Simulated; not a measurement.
**WSO (model structure): second-harmonic generation and kin**

How strongly does WSO (model structure) double the frequency of light? The structure is a model built here, which may or may not match a known phase.

Method: DFT, PBE, plane-wave PAW, default files, scalar-relativistic, independent-particle optical response without local fields.

## (1) Set-up

The cell holds 3 atoms: 1 W, 1 S and 1 O. Cell: a = 2.883 Å, b = 2.883 Å, c = 29.449 Å, α = 90.0°, β = 90.0°, γ = 120.0°. The S of the upper face replaced by O in a single layer of WS2. Vacuum lies along c. The height across the vacuum is the one that the program set for its solve, not the one typed.

## (2) Relaxation

Spectra hang on bond lengths, so the cell is first brought to its minimum.

This step: DFT, PBE, plane-wave PAW, default files, scalar-relativistic, relaxation.

File input.yaml:

```yaml
crystal:
  lattice:
    - [2.88313619, 0.0, 0.0]
    - [-1.44156809, 2.49686918, 0.0]
    - [0.0, 0.0, 19.11892362]
  atoms:
    - { symbol: W, position: [0.66666667, 0.33333333, 0.5] }
    - { symbol: S, position: [0.0, 0.0, 0.42612978] }
    - { symbol: O, position: [0.0, 0.0, 0.57387022] }
  periodic: [true, true, false]
kpoints:
  mp_grid: { grid: [11, 11, 1] }
scf:
  occupations: { method: fermi_dirac, width: 0.05 }
hamiltonian:
  xc: pbe
  pseudopotentials: { kind: paw }
output:
  forces: true
  stress: true
relax:
  f_tol: 0.02
  max_steps: 50
  cell: {}
```

Launch:

```console
$ dft run input.yaml --threads 4 --pin off --max-ram 8192MiB --backend cpu --events-out ev --progress --plain --runs-dir out
```

Numbers of over 12 decimals in the logs are rounded to 6 here.

The log of the run:

```text
[...]
cell:  # Å, volume = 230.3297 Å³
    - [3.005193, -3.008961072239864e-9, 0]
    - [-1.502596, 2.602573, 0]
    - [0, 0, 29.449276]
  atoms:
    - { symbol: W, position: [0.666667, 0.333333, 0.329917] }
    - { symbol: S, position: [-1.161798645955021e-17, -6.216934057219386e-17, 0.274403] }
    - { symbol: O, position: [-1.135729755296966e-17, -6.234739440598292e-17, 0.369503] }
[key lines of the parts left out:]
SCF converged after 7 iterations
Free energy (F): -11855.677151 eV
Fermi energy:    -4.829304 eV
P = ½ c Tr σ = 0.0146 N/m
```

Elapsed: 14 s, on 4 threads of Intel Xeon Platinum 8488C (Sapphire Rapids), shared host; peak memory 0.53 GiB.

With the open boundary the program solves in a cell lengthened to 29.4 Å along the normal; volumes below are of that cell.

Step by step:

| step | energy less that of the first step (eV) | largest force component (eV/Å) | volume (Å³) |
| --- | --- | --- | --- |
| 1 | 0.0000 | 11.2237 | 212.00 |
| 2 | -1.4567 | 1.6181 | 233.20 |
| 3 | -1.5241 | 0.1708 | 229.25 |
| 4 | -1.5247 | 0.0152 | 230.13 |
| 5 | -1.5248 | 0.0071 | 229.94 |
| 6* | -1.5361 | 0.0075 | 229.94 |
| 7 | -1.5360 | 0.0004 | 230.33 |
| 8* | -1.5362 | 0.0004 | 230.33 |

Relaxation steps marked * repeat the geometry before them on a plane-wave basis chosen anew for their cell, so energy and pressure can jump there.

Forces are held to the 6 operations that the run works with; a distortion that breaks them can't arise in this run.

| cell as run | before | after | change |
| --- | --- | --- | --- |
| a (Å) | 2.883 | 3.005 | +4.2 % |
| b (Å) | 2.883 | 3.005 | +4.2 % |

The atoms that moved most (Å, along periodic axes as changes of fractional coordinates times the final cell, across vacuum about the mean position):

| atom | dx | dy | dz | length |
| --- | --- | --- | --- | --- |
| W1 | 0.000 | 0.000 | 0.156 | 0.156 |
| O3 | 0.000 | 0.000 | -0.090 | 0.090 |
| S2 | 0.000 | 0.000 | -0.066 | 0.066 |

The relaxed structure:

```xyz
3
Lattice="3.0052 0.0000 0.0000 -1.5026 2.6026 0.0000 0.0000 0.0000 29.4493" Properties=species:S:1:pos:R:3
W     1.5026    0.8675    9.7158
S     0.0000    0.0000    8.0810
O     0.0000    0.0000   10.8816
```

The relaxation ends with a largest force component of 3.6e-4 eV/Å.

## (3) Ground state and bands

The self-consistent density comes first; it also tells whether there is a gap, which decides the occupations and the need for a Drude term.

This step: DFT, PBE, plane-wave PAW, default files, scalar-relativistic, ground state.

File input.yaml:

```yaml
crystal:
  lattice:
    - [3.0051928277, -3.0e-09, 0.0]
    - [-1.5025964112, 2.6025733335, 0.0]
    - [0.0, 0.0, 29.4492763759]
  atoms:
    - { symbol: W, position: [0.6666666667, 0.3333333333, 0.3299165863] }
    - { symbol: S, position: [0.0, 0.0, 0.2744034976] }
    - { symbol: O, position: [0.0, 0.0, 0.3695030099] }
  periodic: [true, true, false]
kpoints:
  mp_grid: { grid: [10, 10, 1] }
  band_path:
    path:
      - [0.0, 0.0, 0.0]
      - [0.5, 0.0, 0.0]
      - [0.33333333, 0.33333333, 0.0]
      - [0.0, 0.0, 0.0]
    npoints: 20
scf:
  occupations: { method: fermi_dirac, width: 0.05 }
  n_extra_bands: 7
hamiltonian:
  xc: pbe
  pseudopotentials: { kind: paw }
output:
  forces: true
  stress: true
  populations: true
  write_bands: true
  write_density: true
  write_potential: true
  elf: true
  volumetric_format: npy
```

The log of the run:

```text
[...]
Crystal: 3 atoms, lattice volume = 230.330 Å³
Basis set: ecut = 420 eV, 4359 PW (Γ), exchange–correlation on 48×48×400 points (8 copies of the dense FFT grid, shifted against one another)
Bands: 20, of which v1, the nominal top of the filled ones, is band 13 counted from 1 (12 counted from 0)
[...]
k-points: 14 of 100 (time reversal used)
[...]
SCF 1 converged in 9 iterations: F = -11855.677228 eV  dr2 = 2.32e-8
[...]
SCF converged after 9 iterations
Free energy (F): -11855.677228 eV
[...]
Fermi energy:    -4.819279 eV
[...]
```

Elapsed: 4.6 s, on 4 threads; peak memory 0.57 GiB; 17 s of CPU time.

This step gave:

- free energy: -11855.6772 eV
- Fermi energy: -4.819 eV
- gap by band count: 1.681 eV
- electrons: 26
- symmetry operations: 6
- gap on the path: 1.552 eV
- least direct gap on the path: 2.327 eV

There is a gap, 1.55 eV on the path.

## (4) Spectrum

With the density converged, the vertical transitions are summed over the zone.

This step: DFT, PBE, plane-wave PAW, default files, scalar-relativistic, independent-particle optical response without local fields.

input.yaml, the sections that differ from step 3:

```yaml
kpoints:
  mp_grid: { grid: [10, 10, 1] }
scf:
  occupations: { method: fixed }
output:
  optics:
    e_range: [0, 10]
    de: 0.05
    sigma: 0.1
    nscf_kmesh: { grid: [18, 18, 1] }
    bands: { spectra_wanted_up_to: 10 }
# crystal, hamiltonian: as in step 3
```

The log of the run:

```text
[...]
Crystal: 3 atoms, lattice volume = 230.330 Å³
Basis set: ecut = 420 eV, 4359 PW (Γ)
Bands: 17, of which v1, the nominal top of the filled ones, is band 13 counted from 1 (12 counted from 0)
Symmetry: 6 space group operations
[...]
k-points: 14 of 100 (time reversal used)
[...]
SCF iter   1: F=—  HF=-11855.678798 eV  |F-HF|=—  |Δ(HF+E_count)|=         —  Δρ=4.27e-3  dr2=6.30e-2  ethr=1.77e-3  ⟨swp⟩=7.6  Hψ=1664  notcnv=0  defer=28
[...]
SCF iter  14: F=-11855.677212 eV  HF=-11855.677212 eV  |F-HF|=5.46e-12  |Δ(HF+E_count)|=  1.46e-11  Δρ=2.15e-8  dr2=5.91e-12  ethr=1.00e-12  ⟨swp⟩=1.9  Hψ=599  notcnv=0
SCF 1 converged in 14 iterations: F = -11855.677212 eV  dr2 = 5.91e-12
[...]
NSCF: frozen V_eff on 37 k-points
[...]
output.optics: what the bands over the 34 summed would add to eps1, eps2 and the energy-loss function is held between a lower and an upper bound (10 Lanczos steps). eps1, eps2 and their loss function (loss_summed_bands) are given on every row as the summed bands alone make them. Along an axis, on a row where the two bounds hold the loss function to about 1 % of the greater of itself and 0.5 % of |1/eps|, its cell (loss_completed) is given, with the completed eps1 and eps2 that it is formed of (a cell that is left empty reads nan in the table and null in the record). The two bounds hold it so along every axis on all 201 rows up to 10.000 eV. [rest of the remark cut]
SCF converged after 14 iterations
Free energy (F): -11855.677212 eV
[...]
Internal energy: -11855.677212 eV  (E = F + TS)
E sigma→0 (E₀):  -11855.677212 eV
Fermi energy:    -5.614620 eV
[...]
--- Band table (eV; the first three rows and the last of 14) ---
  k-point 0: bands = [... 9 lower, -9.1041, -7.8403, -7.8403, -5.6146, -3.2786, -3.2786, -2.7501, -2.7501]
  k-point 1: bands = [... 9 lower, -9.1209, -8.1644, -7.9904, -5.8079, -3.4232, -3.2771, -2.9963, -2.5382]
  k-point 2: bands = [... 9 lower, -9.7277, -8.4536, -8.2071, -6.4446, -3.6410, -3.3203, -2.9116, -1.9702]
  k-point 13: bands = [... 9 lower, -10.4813, -9.9058, -8.7535, -6.6303, -3.9336, -2.5106, -1.6502, -1.0035]
```

Wall time 19 s (4 threads); peak memory 1 GiB; 73 s of CPU time.

This step gave:

```
static polarisability along x                         : 5.454 Å
onset (0.5 % absorbance, or the direct gap if higher) : 2.328 eV
strongest absorbance peak                             : 4.955 eV
peak absorbance                                       : 27.90 %
least direct gap on the mesh                          : 2.328 eV
bands summed                                          : 34
spectra valid up to                                   : 14.66 eV
program's estimate of the k-sum error in Im epsilon   : 0.08 %
electrons in the f-sum                                : 17.22
```

The absorbance of the free sheet, E ∥ x or y has structure finer than the step of the table below, so its rows give means over 0.5 eV, whole bins alone (the curve runs from 0 to 10 eV). Peaks (eV: height): 3.30: 16.1, 4.20: 18.1, 4.95: 27.9, 8.55: 17.6.

Table of absorbance of the free sheet, E ∥ x or y by photon energy; means over each step:

| photon energy (eV) | absorbance of the free sheet, E ∥ x or y (%) |
| --- | --- |
| 1.5 | 0 |
| 2.0 | 0.136 |
| 2.5 | 9.06 |
| 3.0 | 13.2 |
| 3.5 | 12.2 |
| 4.0 | 10.5 |
| 4.5 | 12.7 |
| 5.0 | 22.4 |
| 5.5 | 14.3 |
| 6.0 | 15.5 |
| 6.5 | 11.6 |
| 7.0 | 10.3 |
| 7.5 | 13.7 |
| 8.0 | 12.4 |
| 8.5 | 15.7 |
| 9.0 | 12.6 |
| 9.5 | 9.52 |

## (5) Second-order susceptibility

The static χ(2) follows from first-order wave functions by the 2n+1 theorem, local fields included.

This step: DFT, PBE, plane-wave PAW, default files, scalar-relativistic, static second-order response by perturbation theory.

input.yaml: that of step 4 with these lines changed.

```diff
@@ -17,8 +17,3 @@
   pseudopotentials: { kind: paw }
-output:
-  optics:
-    e_range: [0, 10]
-    de: 0.05
-    sigma: 0.1
-    nscf_kmesh: { grid: [18, 18, 1] }
-    bands: { spectra_wanted_up_to: 10 }
+dielectric:
+  raman: true
```

The log of the run:

```text
[...]
Crystal: 3 atoms, lattice volume = 230.330 Å³
Basis set: ecut = 420 eV, 4359 PW (Γ), exchange–correlation on 48×48×400 points (8 copies of the dense FFT grid, shifted against one another)
Bands: 17, of which v1, the nominal top of the filled ones, is band 13 counted from 1 (12 counted from 0)
[...]
k-points: 31 of 100 (irreducible under 2 space group operations, time reversal used)
[...]
SCF 1 converged in 11 iterations: F = -11855.677228 eV  dr2 = 2.35e-11
[...]
DFPT response loops at Γ: preconditioner auto → none (the input reference at scf.mixing.eps_inf says where Resta's filter doesn't serve); β = 0.50; Broyden in place of MSR1
[...]
Bands: 14, of which v1, the nominal top of the filled ones, is band 13 counted from 1 (12 counted from 0)
k-points: 210 of 800 (irreducible under 2 space group operations, time reversal used)
[...]
SCF 1 converged in 8 iterations: F = -11855.672315 eV  dr2 = 3.73e-12
[...]
SCF converged after 11 iterations
Free energy (F): -11855.677228 eV
[...]
Fermi energy:    -5.614727 eV
[...]
ε∞ (high-frequency dielectric tensor):
[...]
α∞ (the layer's polarisability for a field applied outside it; Å, Gaussian; ε∞ is over the cell's 29.449 Å):
[...]
solved inside a basis spanned on kpoints, on 20×20×2 k-points: ε∞ is read to err by 8.7e-3, Z* by 1.5e-2 e (field_mesh: kpoints solves on kpoints); Z* is corrected for what the basis lacks
[...]
```

Wall time 5.4 min (4 threads); peak memory 2.5 GiB; 21 min of CPU time.

Read-outs, printed or worked out from the files:

| Property | Result |
| --- | --- |
| largest chi(2) component at low energy | 21.20 nm pm/V |

Static second-order susceptibility; symmetry ties some of these components together, cell value times cell height. Chi2, by row:

| component | χ(2) (nm·pm/V) |
| --- | --- |
| xxy | 21.2 |
| xxz | 3.45 |
| yyy | -21.2 |
| yyz | 3.45 |
| zzz | 0.28 |

## (6) Outcome

```json
{
  "gap on the path": "1.55 eV",
  "least direct gap on the path": "2.33 eV",
  "static polarisability along x": "5.45 Å",
  "onset (0.5 % absorbance, or the direct gap if higher)": "2.33 eV",
  "strongest absorbance peak": "4.95 eV",
  "peak absorbance": "27.9 %",
  "largest chi(2) component at low energy (second-order susceptibility)": "21.2 nm pm/V"
}
```

**Reading.** The largest component at low energy is 21.2 nm pm/V. In the base spectrum excitons and phonon-assisted transitions are missing, and so are local fields; PBE gaps are as a rule too small, which pulls the onset down and the polarisability up. In the base run ε includes the program's bounded estimate of what the bands above those summed add. Spin-orbit coupling is left out although heavy atoms are present. In the base run the cell is 29.4 Å high, and the in-plane polarisability is (ε − 1) times that height over 4π; a run in another cell uses its own height.

[Logs are printed without paths, hosts, clocks, repeated set-up lines and the standing remarks that a program may print on its own settings, such as how far it seeks lower states.]

[Hosts, paths, dates, database ids (printed as entryN), source tags and the programs' standing remarks are cut or masked in the printed files.]
